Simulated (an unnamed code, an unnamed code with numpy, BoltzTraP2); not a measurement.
# AlN: polar coupling, polarons and model mobilities

Wanted: Fröhlich constants, polaron energies and a first estimate of mobilities in AlN. The cell was relaxed beforehand at this level; its volume lies 4.2 % under that of the starting entry.

Calculated with the unnamed code; DFT LDA, scalar-relativistic, plane waves, PAW.

## (1) Set-up

Symmetry: Fm-3m, No. 225, cubic system. The conventional cell has a = 4.011 Å, b = 4.011 Å, c = 4.011 Å, α = 90.00°, β = 90.00°, γ = 90.00°. Nearest to Al lie 6 N at 2.01 Å. Nearest to N lie 6 Al at 2.01 Å. Farther neighbours and most contacts between anions are not listed.

## (2) Tight relaxation

The runs that follow take small differences, which need a base closer to rest than an ordinary relaxation gives.

input.yaml reads:

```yaml
crystal:
  lattice:
    - [0.0, 2.0054623726, 2.0054623726]
    - [2.0054623726, 0.0, 2.0054623726]
    - [2.0054623726, 2.0054623726, 0.0]
  atoms:
    - { symbol: Al, position: [0.5, 0.5, 0.5] }
    - { symbol: "N", position: [0.0, 0.0, 0.0] }
kpoints:
  mp_grid: { grid: [10, 10, 10] }
hamiltonian:
  xc: lda
scf:
  occupations: { method: fixed }
output:
  forces: true
  stress: true
  eigenvalues: true
relax:
  adjacent_minimum: "off"
  f_tol: 0.001
  max_steps: 60
  cell: { stress_tol: 0.01 }
```

Command:

```console
> dft run input.yaml --threads 2 --pin off --max-ram 5120MiB --backend cpu --events-out ev --progress --plain --runs-dir out
```

Numbers of over 12 decimals in the logs are rounded to 6 here.

Log:

```text
Engine: dft, aarch64-unknown-linux-gnu
Pseudopotentials: kind: paw
Pseudopotential: Al, paw, valence charge 3, recommended cutoff 420 eV (normal), Al.paw
Pseudopotential: N, paw, valence charge 5, recommended cutoff 420 eV (normal), N.paw
Functional definition: SPW92
  exchange = slater_x
  correlation = pw_c
Crystal: 2 atoms, lattice volume = 16.131 Å³
Basis set: ecut = 420 eV, 331 PW (Γ)
[...]
--- Relaxed structure (1 steps of the walk, 1 accepted, 1 SCFs on fresh bases) ---
  F+E_penalty+E_count = -889.66272803 eV   max|allowed force component| = 3.090e-30 eV/Å   (the final SCF, on the basis selected at the relaxed cell)
  cell:  # Å, volume = 16.1315 Å³
    - [0.0, 2.0054623726, 2.0054623726]
    - [2.0054623726, 0.0, 2.0054623726]
    - [2.0054623726, 2.0054623726, 0.0]
  atoms:
    - { symbol: Al, position: [0.500000, 0.500000, 0.500000] }
    - { symbol: N, position: [0.0, 0.0, 0.0] }
[key lines of the parts left out:]
SCF converged after 4 iterations
Free energy (F): -889.662728 eV
Fermi energy:    11.283137 eV
P = ⅓ Tr σ = 0.0050 GPa (0.050 kbar)
```

It took 0.65 s on 2 threads of Arm Neoverse V2, shared host; peak memory 0.25 GiB.

Little changed from the start: no atom moved by 0.005 Å and no cell edge by 0.1 %.

This step gave:

* free energy: -889.6627 eV
* pressure: 0.005022 GPa
* energy per atom: -444.8314 eV
* volume per atom: 8.066 Å³
* VBM k: 0, 0, 0
* CBM k: 0, -0.5, -0.5
* gap on the ground-state mesh: 4.708 eV
* direct gap on the ground-state mesh: 6.104 eV

## (3) Effective masses

The curvature is taken from levels at small steps around each extremum, in 13 directions and at two step lengths.

input.yaml, the sections that differ from step 2:

```yaml
scf:
  occupations: { method: gaussian, width: 0.01 }
  n_extra_bands: 8
output:
  eigenvalues: true
  eigenstates:
    kpoints:
      - [0.0, -0.5, -0.5]
      - [0.0, -0.497446566, -0.497446566]
      - [0.002553434, -0.5, -0.497446566]
      - [0.002553434, -0.497446566, -0.5]
      - [0.00180555, -0.49819445, -0.496388899]
      - [-0.00180555, -0.49819445, -0.5]
      - [0.00180555, -0.496388899, -0.49819445]
      - [-0.00180555, -0.5, -0.49819445]
      [... 98 more points cut here ...]
checkpoint:
  read: start.run
  write: ck
  compress: false
  write_wavefunctions: false
  write_every: 100000
# crystal, kpoints, hamiltonian: as in step 2
# relax: removed
```

Log:

```text
[...]
Crystal: 2 atoms, lattice volume = 16.131 Å³
Basis set: ecut = 420 eV, 331 PW (Γ)
Bands: 12, of which v1, the nominal top of the filled ones, is band 4 counted from 1 (3 counted from 0)
Symmetry: 48 space group operations
[...]
k-points: 47 of 1000
[...]
Fermi energy:    13.636966 eV
[...]
--- Band table (eV; the first three rows and the last of 47) ---
  k-point 0: bands = [-6.3356, 11.2831, 11.2831, 11.2831, 17.3876, 23.3281, 23.3281, 23.3281, ... 4 higher]
  k-point 1: bands = [-6.1237, 10.2768, 11.1547, 11.1547, 17.9732, 22.4723, 23.6406, 23.6406, ... 4 higher]
  k-point 2: bands = [-5.5060, 8.1125, 10.8426, 10.8426, 18.5037, 22.0899, 23.8828, 23.8828, ... 4 higher]
  k-point 46: bands = [-1.7095, 4.8338, 6.1266, 7.3731, 18.9769, 20.5416, 23.3189, 24.2655, ... 4 higher]
[key lines of the parts left out:]
SCF converged after 6 iterations
Free energy (F): -889.662728 eV
```

Wall time 0.74 s (2 threads); peak memory 0.23 GiB; 1.3 s of CPU time.

This step gave:

```yaml
gap: 4.708 eV
least_direct_gap_at_the_extrema: 6.104 eV
```

Principal masses from central differences at 0.008 and 0.03 1/Å; none where several bands meet, where no mass tensor could be fitted or where the gap at the point is too small for a parabola. Band extrema:

```csv
band,point,k1,k2,k3,valleys in the zone,degeneracy,E - E_VBM (eV),direct gap there (eV),m1 (m_e),m2 (m_e),m3 (m_e),DOS mass of one valley (m_e),conductivity mass (m_e),non-parabolicity (1/eV)
conduction,X,0,-0.5,-0.5,3,1,4.708,7.577,0.341,0.341,0.588,0.409,0.397,-
valence,Γ,0,0,0,1,3,0,6.104,-,-,-,-,-,-
```

The refined gap is 4.708 eV, within a few meV of the value on the ground-state mesh. The valence top is threefold here, which spin–orbit coupling would split.

## (4) Deformation potentials

Levels of different cells share no zero. Differences between bands need none; single edges are taken against the potential at the nuclei.

This step: DFT LDA, scalar-relativistic, plane waves, PAW (unnamed code with numpy post-processing).

This step gave:

* bulk modulus: 277.7 GPa
* conduction volume potential: -8.094 eV, from the electrostatic potential at the nuclei
* valence volume potential: 1.738 eV, from the electrostatic potential at the nuclei
* C11: 482.2 GPa
* C12: 175.4 GPa
* C44: 326.5 GPa
* shear deformation potential b: 2.408 eV (Bir-Pikus, valence band at Γ)
* shear deformation potential d: -8.24 eV (Bir-Pikus, valence band at Γ)
* Ξu of the X valleys: 9.931 eV, Herring-Vogt Xi_u of that conduction valley
* effective acoustic potentials: 10.3, 9.95 eV, electrons and holes, as the scattering model takes them: the volume part, with a shear part where a uniaxial potential or b and d were obtained; below cubic symmetry the r.m.s. over the strain directions that were run, each counted once
* volume deformation potential of the gap: -9.832 eV, dE_gap/dlnV
* pressure coefficient of the gap: 35.4 meV/GPa

Central differences at +-0.005; hydro per unit volume strain; trig: xy = yz = xz; mean over a degenerate set; potential at the nuclei: smooth potential under a Gaussian of 0.2 Å, mean over atoms; neither reference gives absolute potentials. Deformation, by row:

```csv
strain,band,point,kx (Å⁻¹),ky (Å⁻¹),kz (Å⁻¹),"dE/d(strain), from the electrostatic potential at the nuclei (eV)",the same from the deepest semicore band (eV),lowest branch less the mean (eV),highest branch less the mean (eV)
hydro,conduction,X,-1.567,0,0,-8.094,-,-,-
hydro,valence,Γ,0,0,0,1.738,-,0,0
zz,conduction,X,-1.567,0,0,-11.4,-,-,-
zz,conduction,X,0,0,-1.567,-1.474,-,-,-
zz,valence,Γ,0,0,0,1.738,-,-2.408,4.816
trig,conduction,X,-1.567,0,0,0.052,-,-,-
trig,valence,Γ,0,0,0,0.002,-,-28.54,14.27
```

One per cent more volume, by uniform scaling, moves the gap of 4.71 eV by -98 meV.

## (5) Zone-centre phonons and dielectric response

Polar scattering is set by the two dielectric constants and the longitudinal optical modes, which linear response at the zone centre gives.

This step: DFT LDA, scalar-relativistic, plane waves, PAW (unnamed code).

input.yaml, the sections that differ from step 3:

```yaml
scf:
  occupations: { method: fixed }
output:
  eigenvalues: true
phonons:
  method: dfpt
  dielectric: true
  rigid_motions: translations
# crystal, kpoints, hamiltonian: as in step 3
# checkpoint: removed
```

Log:

```text
[...]
Crystal: 2 atoms, lattice volume = 16.131 Å³
Basis set: ecut = 420 eV, 331 PW (Γ), exchange–correlation on 40×40×40 points (8 copies of the dense FFT grid, shifted against one another)
Bands: 8, of which v1, the nominal top of the filled ones, is band 4 counted from 1 (3 counted from 0)
[... 1 set-up line as in the run before ...]
k-points: 102 of 1000 (irreducible under 8 space group operations, time reversal used)
[...]
optical modes at Γ + LO–TO along q̂ = [1.0000, 0.0000, 0.0000]:
      ω (cm⁻¹)  modes    IR ((D/Å)²/amu)
[...]
optical modes at Γ + LO–TO along q̂ = [0.0000, 1.0000, 0.0000]:
      ω (cm⁻¹)  modes    IR ((D/Å)²/amu)
        477.17      2            43.6707
        894.89      1            21.8353
  optical modes at Γ + LO–TO along q̂ = [0.0000, 0.0000, 1.0000]:
      ω (cm⁻¹)  modes    IR ((D/Å)²/amu)
        477.17      2            43.6707
        894.89      1            21.8353
[key lines of the parts left out:]
SCF converged after 6 iterations
Free energy (F): -889.662729 eV
Fermi energy:    11.283140 eV
```

The job ended after 9.5 s (2 threads; peak memory 0.36 GiB; 18 s of CPU time).

This step gave:

```
CBM k         : -0.5, 0, -0.5
Γ frequencies : 0, 0, 0, 477.2, 477.2, 477.2 cm⁻¹ (negative: imaginary), no LO-TO term
point group   : m-3m
```

ε∞:

```
5.04 0.00 0.00
0.00 5.04 0.00
0.00 0.00 5.04
```

ε₀ (ions relaxed, fixed cell):

```
17.72  0.00  0.00
 0.00 17.72  0.00
 0.00  0.00 17.72
```

Born charge (rows field, columns displacement) (e), principal values of the symmetric part by kind of site:

```csv
atom,atoms with these values,low,middle,high,mean
Al1,1,2.95,2.95,2.95,2.95
N2,1,-2.95,-2.95,-2.95,-2.95
```

In full for N2:

```
-2.95  0.00  0.00
 0.00 -2.95  0.00
 0.00  0.00 -2.95
```

Transverse modes. Lines of the infrared spectrum (strongest = 100):

```csv
position (cm⁻¹),label,"IR intensity ((D/A)^2/amu), degenerate modes summed, relative"
477,T1u,100
```

No LO-TO term; unit eigenvectors of the mass-weighted matrix. The modes at Γ (shares of kinetic energy by element, %):

```csv
mode,frequency (cm⁻¹),symmetry,Al %,N %
1,0.0,T1u,66,34
2,0.0,T1u,66,34
3,0.0,T1u,66,34
4,477.2,T1u,34,66
5,477.2,T1u,34,66
6,477.2,T1u,34,66
```

Displacements in mode 6 (477.2 cm⁻¹), the largest set to 1:
```
Al1  0.00  0.00 -0.52
N2   0.00  0.00  1.00
```

The ions raise the dielectric constant from 5.04 to 17.7, as means over the axes. At Γ itself the modes leave out the LO-TO term; with it the longitudinal polar modes lie above their transverse partners.

## (6) Models fed with these numbers

The masses and dielectric data now enter closed formulas: Feynman's polaron for polar coupling, and, with the potentials and the stiffness, relaxation times for acoustic, polar and impurity scattering.

This step: DFT LDA, scalar-relativistic, plane waves, PAW (unnamed code with numpy post-processing).

This step gave:

```yaml
electron_hydrogenic_level: 17.2 meV, effective-mass donor or acceptor, conductivity mass and static constant
electron_bohr_radius: 23.6 Å
hole_hydrogenic_level: 41.8 meV, effective-mass donor or acceptor, conductivity mass and static constant
hole_bohr_radius: 9.73 Å
froehlich_estimate_of_the_gap_shift: -325 meV, zero-point, weak-coupling estimate
wannier_exciton_binding: 151, 12.2 meV, with eps_inf and with eps_static
```

Parabolic valleys; elastic rates added, polar scattering with in-scattering (Rode's ladder). Electrons at 300 K, model:

```csv
n = N_ionised (cm^-3),mobility (cm²/Vs),|S| (uV/K),conductivity (S/cm),power factor (uW/cm K²)
1.00e15,782,1036,0.125,0.135
1.00e16,767,839,1.23,0.866
1.00e17,694,647,11.1,4.66
1.00e18,494,462,79.2,16.9
1.00e19,277,268,443,32
1.00e20,141,86,2270,16.8
```

Parabolic valleys; elastic rates added, polar scattering with in-scattering (Rode's ladder). Holes at 300 K, model:

```csv
n = N_ionised (cm^-3),mobility (cm²/Vs),|S| (uV/K),conductivity (S/cm),power factor (uW/cm K²)
1.00e15,106,1195,0.017,0.0242
1.00e16,105,997,0.169,0.168
1.00e17,102,801,1.63,1.05
1.00e18,88.5,612,14.2,5.3
1.00e19,61.8,426,99.1,18
1.00e20,41.6,228,667,34.6
```

Isotropic Froehlich model, one effective LO mode; binding, v, w, mass and radius near 0 K, while the mobility takes v and w at 300 K. Polarons, by row:

```csv
carrier,Froehlich alpha,alpha hw (meV),Feynman binding energy (meV),v,w,model mass v²/w² (band masses),radius (Å),Hellwarth mobility at 300 K (cm²/Vs)
electron,1.01,112,114,3.06,2.82,1.18,23.2,231
hole,1.92,213,219,3.19,2.68,1.41,8.65,40.4
```

300 K, model. Mobility against carriers; values in cm²/Vs:

```csv
carriers (cm^-3),"electron, mobility","hole, mobility"
1.0e15,782,106
1.0e16,767,105
1.0e17,694,102
1.0e18,494,88.5
1.0e19,277,61.8
1.0e20,141,41.6
```

Models at n = N_ionised = 1e16 cm^-3; no intervalley or optical deformation scattering. Electron mobility against temperature; values in cm²/Vs:

```csv
temperature (K),Hellwarth polaron,acoustic,polar optical,impurity,total
100,4.6e5,17900,5.7e6,28000,8030
150,9240,9740,80600,45200,5760
200,1400,6320,9580,64000,3130
300,231,3440,1070,1.1e5,767
400,98.6,2240,332,1.5e5,280
500,60.2,1600,157,2.0e5,140
700,34.7,966,64.6,3.1e5,60
```

Models at n = N_ionised = 1e16 cm^-3; no intervalley or optical deformation scattering. The hole mobility by temperature; values in cm²/Vs:

```csv
temperature (K),Hellwarth polaron,acoustic,polar optical,impurity,total
100,81900,1140,1.2e6,18000,919
150,1630,619,17500,29800,539
200,246,402,2080,42800,313
300,40.4,219,232,71900,105
400,17.2,142,71.9,1.0e5,45.2
500,10.5,102,34.1,1.4e5,24.5
700,6.1,61.4,14,2.2e5,11.2
```

Formulas: α = (e²/4πε₀ħ)(1/ε∞ − 1/ε₀)√(m/2ħω) with the density-of-states mass of one valley; Feynman's variational v and w at temperature (Ōsaka), with Hellwarth's mobility on the conductivity mass; acoustic rate ∝ D² kT g(E)/C; Brooks–Herring impurities; elastic rates added at each energy, and the polar term solved with its in-scattering on Rode's ladder of energies E ± ħω; hydrogenic level 13.6 eV · m/ε₀² on the conductivity mass. The relaxation-time rows were computed again from the same inputs, since a first pass had left out the in-scattering and read low.

The models took:

| Item | Value |
| --- | --- |
| masses from | DFT LDA, scalar-relativistic, plane waves, PAW  |
| coupling from | DFT LDA, scalar-relativistic, plane waves, PAW  |
| ε∞ | 5.037  |
| ε static | 17.72  |
| LO energy | 111 meV, effective (Hellwarth-Biaggio B) |
| longitudinal modulus | 620.7 GPa |
| potential reference | electrostatic potential at the nuclei  |
| electron DOS mass | 0.409 m_e, one valley and band |
| electron conductivity mass | 0.397 m_e |
| electron valleys or bands | 3  |
| electron deformation potential | 10.3 eV (0.5 at least) |
| hole DOS mass | 1.49 m_e, one valley and band |
| hole conductivity mass | 0.963 m_e |
| hole valleys or bands | 3  |
| hole deformation potential | 9.95 eV (0.5 at least) |

## (7) Outcome

| Property | Result |
| --- | --- |
| electron polaron | α = 1.01, binding 114 meV, Hellwarth mobility (polar modes) 231 cm²/Vs at 300 K |
| hole polaron | α = 1.92, binding 219 meV, Hellwarth mobility (polar modes) 40.4 cm²/Vs at 300 K |
| electron mobility, model, 300 K, 1e17 cm⁻³ | 694 cm²/Vs |
| hole mobility, model, 300 K, 1e17 cm⁻³ | 102 cm²/Vs |
| electron hydrogenic level | 17.2 meV, effective-mass donor or acceptor, conductivity mass and static constant |
| electron bohr radius | 23.6 Å |
| hole hydrogenic level | 41.8 meV, effective-mass donor or acceptor, conductivity mass and static constant |
| hole bohr radius | 9.73 Å |
| Fröhlich estimate of the gap shift | -325 meV, zero-point, weak-coupling estimate |
| Wannier exciton binding | 151, 12.2 meV, with eps_inf and with eps_static |

In words: The relaxation-time mobilities include in-scattering, computed again from the inputs after a first pass without it. Both carriers couple with intermediate strength, and form large polarons of raised mass. The continuum model cannot tell whether a carrier traps itself on a few atoms, as holes do in many halides and oxides. Two models stand side by side: the polaron model dresses the carrier and counts polar modes alone, while the relaxation-time model keeps the bare mass and adds acoustic and impurity scattering, so their mobilities need not agree. Hellwarth's formula also reads low where kT is well under the phonon energy, by about 3kT/2ħω. For electrons at 300 K and 1e16 cm⁻³ the polar optical scattering limits the model's mobility. For holes at 300 K and 1e16 cm⁻³ the acoustic scattering limits the model's mobility. These are closed-form models on parabolic, isotropic bands, good for trends. They leave out intervalley, optical deformation and piezoelectric scattering, so where polar coupling is weak the mobilities can be several times too high, for holes up to ten times. Semilocal functionals usually give gaps that are too small, and light masses that are too light along with them. Without spin–orbit coupling the valence top is threefold; the coupling would split off one band and change the heavy-hole masses.

[Launcher and loader lines and one remark on files are left out of these logs.]

[Logs are printed without paths, hosts, clocks, repeated set-up lines and the standing remarks that a program may print on its own settings, such as how far it seeks lower states.]

[Hosts, paths, dates, database ids (printed as entryN), source tags and the programs' standing remarks are cut or masked in the printed files.]
